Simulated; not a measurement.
# Angle-resolved view of bilayer NdI2

Aim: the bands that angle-resolved photoemission would see on bilayer NdI2, and the vacuum level. Spin–orbit coupling is left out of the bands unless a step names it.

Program: an electronic-structure code. Level of theory: DFT, PBEsol+U, plane-wave PAW, default files, scalar-relativistic. Results are calculated unless marked as measured.

In doubt: a part-filled 4f shell, where there is one, can sit in one of many states, so energies may not be the lowest and differences between runs may mislead; derivatives with an open 4f shell can jump between states, which bears on forces and vibrations.

## Step 1: The structure

It takes space group I4/mmm (No. 139, tetragonal). Conventional cell: a = 3.885 Å, b = 3.885 Å, c = 14.573 Å, α = 90.00°, β = 90.00°, γ = 90.00°. Nearest to Nd lie 8 I at 3.33 Å. Nearest to I lie 4 Nd at 3.33 Å. Farther neighbours and most contacts between anions are not listed.

## Step 2: The crystal that the slab is cut from

The crystal itself, as given and without relaxation, is the reference for what the surface changes.

Input file input.yaml:

```yaml
crystal:
  lattice:
    - [-1.942339976, 1.942339976, 7.286382463]
    - [1.942339976, -1.942339976, 7.286382463]
    - [1.942339976, 1.942339976, -7.286382463]
  atoms:
    - { symbol: Nd, position: [0.0, 0.0, 0.0], spin: 3.0 }
    - { symbol: I, position: [0.37042194, 0.37042194, 0.0] }
    - { symbol: I, position: [0.62957806, 0.62957806, 0.0] }
magnetization:
  spin_polarized: true
kpoints:
  mp_grid: { grid: [8, 8, 8] }
scf:
  occupations: { method: fermi_dirac, width: 0.05 }
  n_extra_bands: 4
hamiltonian:
  xc: pbesol
  pseudopotentials: { kind: paw }
  hubbard:
    projectors: ortho-atomic
    sites: [{ species: Nd, l: f, u_eff: 6 }]
output:
  forces: true
  stress: true
```

Launch:

```bash
$ dft run input.yaml --threads 4 --pin off --max-ram 14336MiB --backend cpu --events-out ev --progress --plain --runs-dir out
```

Numbers of over 12 decimals in the logs are rounded to 6 here.

What it wrote:

```text
Warning: the band count 28 (scf.n_extra_bands) hosts the net moment |M| = 3.0000 μB (N_el = 48) but caps the reachable moment at 2·n_bands − N_el = 8.0000 μB, below the 31 bands that the automatic rule leaves for it — a moment growing past the seed, or the majority channel's smearing tail, pins there with fewer empty majority states than that count leaves; raise or omit scf.n_extra_bands unless the cap is intended
basis.fft_grid_basis auto: the FFT boxes are laid along the combinations [[1, 0, 1], [0, 1, 1], [0, 0, 1]] of the cell's own vectors, 3.885, 3.885 and 7.787 Å long. The dense box has 27×27×54 points. Along the cell's own vectors, as sized, it would have 54×54×54, 4.00 times as many. Of the 16 symmetry operations that the crystal satisfies within crystal.symmetry.tolerance (time reversal apart; of a slab, those that k [...]
scf.n_extra_bands = 4 over 24 filled bands (N_el = 48.0): the run solves 28 bands
Engine: dft, aarch64-unknown-linux-gnu
Pseudopotentials: kind: paw
Pseudopotential: Nd, paw, valence charge 14, recommended cutoff 420 eV (normal), Nd.paw
Pseudopotential: I, paw, valence charge 17, recommended cutoff 420 eV (normal), I.paw
Functional definition: PBEsol
  exchange = pbesol_x
  correlation = pbesol_c
Crystal: 3 atoms, lattice volume = 109.957 Å³
Basis set: ecut = 420 eV, 2141 PW (Γ), FFT grids on a1+a3, a2+a3, a3, exchange–correlation on 54×54×108 points (8 copies of the dense FFT grid, shifted against one another)
Bands: 37, of which v1, the nominal top of the filled ones, is band 24 counted from 1 (23 counted from 0)
Symmetry: 16 space group operations
Space group: I4/mmm (ITA 139), of the structure as read, at distance tolerance 4.8e-5 Å
Magnetic group: BNS 139.531 (UNI 1191), of the structure as read, at distance tolerance 4.8e-5 Å
k-points: 59 of 512
Non-local potential: Nd, projectors of the file, l = 0: 3, l = 1: 2, l = 2: 2, l = 3: 3
Non-local potential: I, projectors of the file, l = 0: 2, l = 1: 2, l = 2: 2, l = 3: 2
PAW form: soft (Blöchl's): semilocal exchange-correlation on the pseudo side does not see the compensation charge
PAW frozen core: Nd, regenerated for the run's functional, and the local potential with it (the file was generated under x = pbe(κ = 0.804, μ = 0.219515), c = pbe(β = 0.066725))
PAW frozen core: I, regenerated for the run's functional, and the local potential with it (the file was generated under x = pbe(κ = 0.804, μ = 0.219515), c = pbe(β = 0.066725))
PAW one-centre angular grid: Nd, 590 points (default); XC on 64 Gauss nodes
PAW one-centre angular grid: I, 590 points (default); XC on 64 Gauss nodes
Initial density: superposition of atomic densities (chi_scale 0.1, normalization cell, long waves kept (reshape's long-wave potential 0.12 eV rms))
Initial wavefunctions: pseudopotential atomic-orbital guess
Functional: x = pbesol(κ = 0.804, μ = 0.123457), c = pbesol(β = 0.046)
SCF iter   1: F=—  HF=-22114.071608 eV  |F-HF|=—  |Δ(HF+E_count)|=         —  Δρ=7.43e-2 (↑7.43e-2 ↓6.68e-2)  dr2=9.93e1  dr2_m=8.34e-1  M=3.303 μB ∫|m|=3.721 μB  β_m=0.30  ethr=3.10e-3  ⟨swp⟩=6.0  Hψ=18976  notcnv=0  defer=10
preconditioner: auto → Kerker (q_TF=auto, 2.376 Å⁻¹)  [metal: Δε(μ)=0.003 eV  Ē_g=8.348 eV  σ=0.050 eV  W_gap=0.02  n_scr=24 (ndim 8)  ℏωp=15.8 eV  f_vac=0.056  D(μ)=3.13/eV (n_scr^D=20)]
spin=Collinear: Kerker preconditioning applied to the charge; magnetization (m = ρ↑ − ρ↓) channel mixes plain (no charge-response kernel on spin).
SCF iter   2: F=—  HF=-22105.882026 eV  |F-HF|=—  |Δ(HF+E_count)|=    8.19e0  Δρ=2.89e-2 (↑2.89e-2 ↓2.82e-2)  dr2=1.48e1  dr2_m=3.40e-1  M=3.208 μB ∫|m|=3.282 μB  β_m=0.37  ethr=3.10e-3  ⟨swp⟩=2.6  Hψ=9042  notcnv=0
SCF iter   3: F=—  HF=-22104.463833 eV  |F-HF|=—  |Δ(HF+E_count)|=    1.42e0  Δρ=1.60e-2 (↑1.60e-2 ↓1.53e-2)  dr2=5.96e0  dr2_m=9.31e-2  M=3.215 μB ∫|m|=3.278 μB  β_m=0.49  ethr=3.10e-3  ⟨swp⟩=3.6  Hψ=7068  notcnv=0  defer=5
SCF iter   4: F=—  HF=-22103.410467 eV  |F-HF|=—  |Δ(HF+E_count)|=    1.05e0  Δρ=5.73e-3 (↑5.38e-3 ↓5.73e-3)  dr2=6.74e-1  dr2_m=5.57e-3  M=3.219 μB ∫|m|=3.286 μB  β_m=0.75  ethr=3.10e-3  ⟨swp⟩=4.5  Hψ=8395  notcnv=0
SCF iter   5: F=—  HF=-22103.286683 eV  |F-HF|=—  |Δ(HF+E_count)|=   1.24e-1  Δρ=2.49e-3 (↑2.49e-3 ↓2.25e-3)  dr2=9.96e-2  dr2_m=2.28e-4  M=3.220 μB ∫|m|=3.291 μB  β_m=0.78  ethr=1.40e-3  ⟨swp⟩=3.5  Hψ=7054  notcnv=0  defer=4
SCF iter   6: F=—  HF=-22103.284866 eV  |F-HF|=—  |Δ(HF+E_count)|=   1.82e-3  Δρ=1.23e-3 (↑1.23e-3 ↓9.81e-4)  dr2=1.16e-2  dr2_m=1.94e-4  M=3.223 μB ∫|m|=3.306 μB  β_m=0.89  ethr=2.07e-4  ⟨swp⟩=3.5  Hψ=7523  notcnv=3  defer=2
SCF iter   7: F=—  HF=-22103.295952 eV  |F-HF|=—  |Δ(HF+E_count)|=   1.11e-2  Δρ=7.33e-4 (↑7.33e-4 ↓4.63e-4)  dr2=6.08e-3  dr2_m=4.47e-5  M=3.228 μB ∫|m|=3.319 μB  β_m=0.94  ethr=2.42e-5  ⟨swp⟩=2.1  Hψ=6999  notcnv=0
SCF iter   8: F=—  HF=-22103.298972 eV  |F-HF|=—  |Δ(HF+E_count)|=   3.02e-3  Δρ=7.92e-4 (↑7.92e-4 ↓2.21e-4)  dr2=2.19e-3  dr2_m=1.36e-4  M=3.247 μB ∫|m|=3.341 μB  β_m=0.97  ethr=1.27e-5  ⟨swp⟩=2.2  Hψ=5548  notcnv=0  defer=1
SCF iter   9: F=—  HF=-22103.298865 eV  |F-HF|=—  |Δ(HF+E_count)|=   1.07e-4  Δρ=2.59e-4 (↑2.59e-4 ↓1.84e-4)  dr2=5.83e-4  dr2_m=3.40e-6  M=3.259 μB ∫|m|=3.353 μB  β_m=0.99  ethr=4.55e-6  ⟨swp⟩=2.1  Hψ=7114  notcnv=0
SCF iter  10: F=—  HF=-22103.298542 eV  |F-HF|=—  |Δ(HF+E_count)|=   3.23e-4  Δρ=1.50e-4 (↑1.50e-4 ↓1.06e-4)  dr2=1.12e-4  dr2_m=4.70e-6  M=3.257 μB ∫|m|=3.351 μB  β_m=0.99  ethr=1.21e-6  ⟨swp⟩=1.6  Hψ=4439  notcnv=0
[...]
Bands: 28, of which v1, the nominal top of the filled ones, is band 24 counted from 1 (23 counted from 0)
Symmetry: 2 space group operations
k-points: 260 of 512
Initial density: handed on by an earlier stage of this run
[...]
preconditioner: auto → Resta (q_TF=auto, 2.376 Å⁻¹)  ε∞=3.9  [insulator: Δε(μ)=0.288 eV  Ē_g=10.689 eV  σ=0.050 eV  W_gap=0.87  n_scr=24 (ndim 8)  ℏωp=18.1 eV  f_vac=0.094  D(μ)=0.11/eV (n_scr^D=0)  ε∞_Penn≈3.9]
spin=Collinear: Resta preconditioning applied to the charge; magnetization (m = ρ↑ − ρ↓) channel mixes plain (no charge-response kernel on spin).
[...]
preconditioner: auto → Kerker (q_TF=auto, 2.376 Å⁻¹)  [metal: Δε(μ)=0.000 eV  Ē_g=10.785 eV  σ=0.050 eV  W_gap=0.00  n_scr=24 (ndim 8)  ℏωp=18.1 eV  f_vac=0.097  D(μ)=1.07/eV (n_scr^D=2)]
spin=Collinear: Kerker preconditioning applied to the charge; magnetization (m = ρ↑ − ρ↓) channel mixes plain (no charge-response kernel on spin).
[...]
SCF iter  49: F=—  HF=-22103.576766 eV  |F-HF|=—  |Δ(HF+E_count)|=   4.62e-7  Δρ=5.59e-6 (↑5.59e-6 ↓6.98e-7)  dr2=9.56e-9  dr2_m=7.46e-9  M=4.000 μB ∫|m|=4.144 μB  β_m=1.00  ethr=2.84e-11  ⟨swp⟩=2.6  Hψ=48904  notcnv=0
SCF iter  50: F=—  HF=-22103.576766 eV  |F-HF|=—  |Δ(HF+E_count)|=   6.02e-7  Δρ=4.52e-6 (↑4.52e-6 ↓6.56e-7)  dr2=9.61e-9  dr2_m=5.40e-9  M=4.000 μB ∫|m|=4.144 μB  β_m=1.00  ethr=1.99e-11  ⟨swp⟩=2.8  Hψ=51027  notcnv=0
SCF iter  51: F=—  HF=-22103.576721 eV  |F-HF|=—  |Δ(HF+E_count)|=         —  Δρ=3.74e-4 (↑3.74e-4 ↓1.34e-6)  dr2=1.90e-5  dr2_m=3.51e-5  M=4.000 μB ∫|m|=4.144 μB  β_m=1.00  ethr=1.99e-11  ⟨swp⟩=5.0  Hψ=40010  notcnv=0
Mixer restart at iter 51: flushing history
SCF iter  52: F=—  HF=-22103.576766 eV  |F-HF|=—  |Δ(HF+E_count)|=   4.52e-5  Δρ=2.65e-5 (↑2.65e-5 ↓7.60e-6)  dr2=2.68e-7  dr2_m=1.00e-7  M=4.000 μB ∫|m|=4.144 μB  β_m=1.00  ethr=1.99e-11  ⟨swp⟩=4.0  Hψ=33403  notcnv=0
SCF iter  53: F=—  HF=-22103.576767 eV  |F-HF|=—  |Δ(HF+E_count)|=   1.20e-6  Δρ=1.15e-5 (↑1.15e-5 ↓1.63e-6)  dr2=1.03e-7  dr2_m=3.24e-8  M=4.000 μB ∫|m|=4.144 μB  β_m=1.00  ethr=1.99e-11  ⟨swp⟩=3.5  Hψ=27409  notcnv=0
SCF iter  54: F=—  HF=-22103.576768 eV  |F-HF|=—  |Δ(HF+E_count)|=   6.09e-7  Δρ=1.42e-5 (↑1.42e-5 ↓1.16e-6)  dr2=1.76e-7  dr2_m=5.18e-8  M=4.000 μB ∫|m|=4.144 μB  β_m=1.00  ethr=1.99e-11  ⟨swp⟩=6.8  Hψ=60469  notcnv=0
SCF iter  55: F=—  HF=-22103.576769 eV  |F-HF|=—  |Δ(HF+E_count)|=   1.55e-6  Δρ=6.88e-6 (↑6.88e-6 ↓2.04e-6)  dr2=2.79e-8  dr2_m=1.18e-8  M=4.000 μB ∫|m|=4.144 μB  β_m=0.29  ethr=1.99e-11  ⟨swp⟩=3.1  Hψ=60227  notcnv=0
SCF iter  56: F=—  HF=-22103.576770 eV  |F-HF|=—  |Δ(HF+E_count)|=   9.19e-7  Δρ=4.38e-6 (↑4.38e-6 ↓1.08e-6)  dr2=4.87e-9  dr2_m=4.84e-9  M=4.000 μB ∫|m|=4.144 μB  β_m=0.28  ethr=1.99e-11  ⟨swp⟩=5.5  Hψ=47456  notcnv=0
SCF iter  57: F=-22103.576771 eV  HF=-22103.576771 eV  |F-HF|=8.62e-8  |Δ(HF+E_count)|=   9.67e-7  Δρ=3.66e-6 (↑3.66e-6 ↓1.22e-6)  dr2=4.13e-9  dr2_m=3.43e-9  M=4.000 μB ∫|m|=4.144 μB  ethr=1.02e-11  ⟨swp⟩=6.1  Hψ=54078  notcnv=0
SCF 1 converged in 57 iterations: F = -22103.576771 eV  dr2 = 4.13e-9
  greatest PAW one-centre occupation: 0.999 electrons in one spin orbital (limit 2), on the I atom at site 2 (counted from 0), in its partial waves of l = 2
SCF converged after 95 iterations (38 of them in the search for the orbital order of the open f shells)
Magnetization: 3.9999 μB (26.0000 up, 22.0000 down)
Absolute magnetization: 4.1437 μB (∫|ρ↑−ρ↓|, with the PAW one-centre terms)
Spin contamination: 0.0078 ħ² per cell (⟨S²⟩ above its minimum at these occupations)
Per-site moments (μB) at R_I (Å): [(3.886725, 1.374998), (-0.027437, 1.374998), (-0.027437, 1.374998)]
Free energy (F): -22103.576771 eV
Harris-Foulkes:  -22103.576771 eV  (|F-HF|=8.62e-8)
Internal energy: -22103.573457 eV  (E = F + TS)
E sigma→0 (E₀):  -22103.575114 eV
Entropy (-TS):   -0.003314 eV (-1.105 meV/atom)
Fermi energy:    8.829784 eV
--- Per-component energies (eV) ---
  E_band       = -748.893797
  E_kinetic    = 725.284873
  E_local      = -4894.676634  (includes V_loc(G=0)·N_el)
  E_nonlocal   = -96.762527
  E_hartree    = 2449.513387
  E_xc         = -469.214079
  E_vxc        = -488.712840  (∫ρ·V_xc dr)
  E_hubbard    = 0.376004  (on-site DFT+U / exact-exchange correction)
  E_vhub       = -11.026069  (the Hubbard potential's part of the band-sum identity)
  E_paw        = -15199.947916  (= ΣΔE_a)
  E_vpaw       = -882.027404  (= ΣTr[D̂ρ^β])
  E_aug_tail   = 0.000042  (compensation charges beyond the density's cutoff)
  E_ewald      = -4619.339073
  E_core_change = 1.192466  (= ΣΔE_core)
  E_smearing   = -0.003314  (= −TS)
  E_closure    = 0.000000  (closes the sum)
  Σ components = -22103.576771   (vs F -22103.576771, Δ=0.00e0)
--- Forces (eV/Å), atoms counted from 1 ---
  atom   1  Nd     0.00000000     0.00000000     0.00000000
  atom   2  I      0.00011951    -0.00000784    -0.16402673
  atom   3  I     -0.00011951     0.00000784     0.16402673
  max |Σ_I F_I| component: 0.00e0 eV/Å
--- Stress (GPa, compression-positive) ---
        3.344454       0.003166      -0.000882
        0.003167       2.917425      -0.000129
       -0.000923      -0.000163       0.601839
  P = ⅓ Tr σ = 2.2879 GPa (22.879 kbar)
--- Band table (eV; the first three rows and the last of 520) ---
  k-point 0 ↑: bands = [... 20 lower, 6.9634, 6.9844, 7.7904, 7.9061, 8.1128, 8.4929, 8.8475, 10.6869]
  k-point 1 ↑: bands = [... 20 lower, 6.4132, 6.8711, 7.7939, 8.0373, 8.1038, 8.5177, 9.5349, 10.8888]
  k-point 2 ↑: bands = [... 20 lower, 5.7683, 6.8679, 7.8428, 8.1249, 8.1524, 8.4296, 10.7705, 11.0271]
  k-point 259 ↓: bands = [... 20 lower, 6.8171, 6.8222, 9.1214, 10.8093, 13.1729, 13.4842, 13.6187, 13.8206]
Occupation matrices written to <dir>
```

Wall time 7.9 min (4 threads of Arm Neoverse V1, shared host); peak memory 1.8 GiB; 29 min of CPU time.

This step gave:

```
free energy             : -22103.5768 eV
energy at zero smearing : -22103.5751 eV
smearing term TS        : 0.003314 eV
Fermi energy            : 8.830 eV
magnetization           : 4.000 μB
absolute magnetization  : 4.144 μB
site moments            : 3.887, -0.02744, -0.02744 μB
symmetry operations     : 2
pressure                : 2.288 GPa
```

This run is spin-polarised, with a net moment of 4.00 μB a cell.

(Continued in part 2 of 4.)

[Logs are printed without paths, hosts, clocks, repeated set-up lines and the standing remarks that a program may print on its own settings, such as how far it seeks lower states.]

[Hosts, paths, dates, database ids (printed as entryN), source tags and the programs' standing remarks are cut or masked in the printed files.]

[Maps of the electrostatic potential energy from the program leave out the sawtooth potential of an applied field or a dipole correction, so their vacuum need not be flat; work functions include it.]
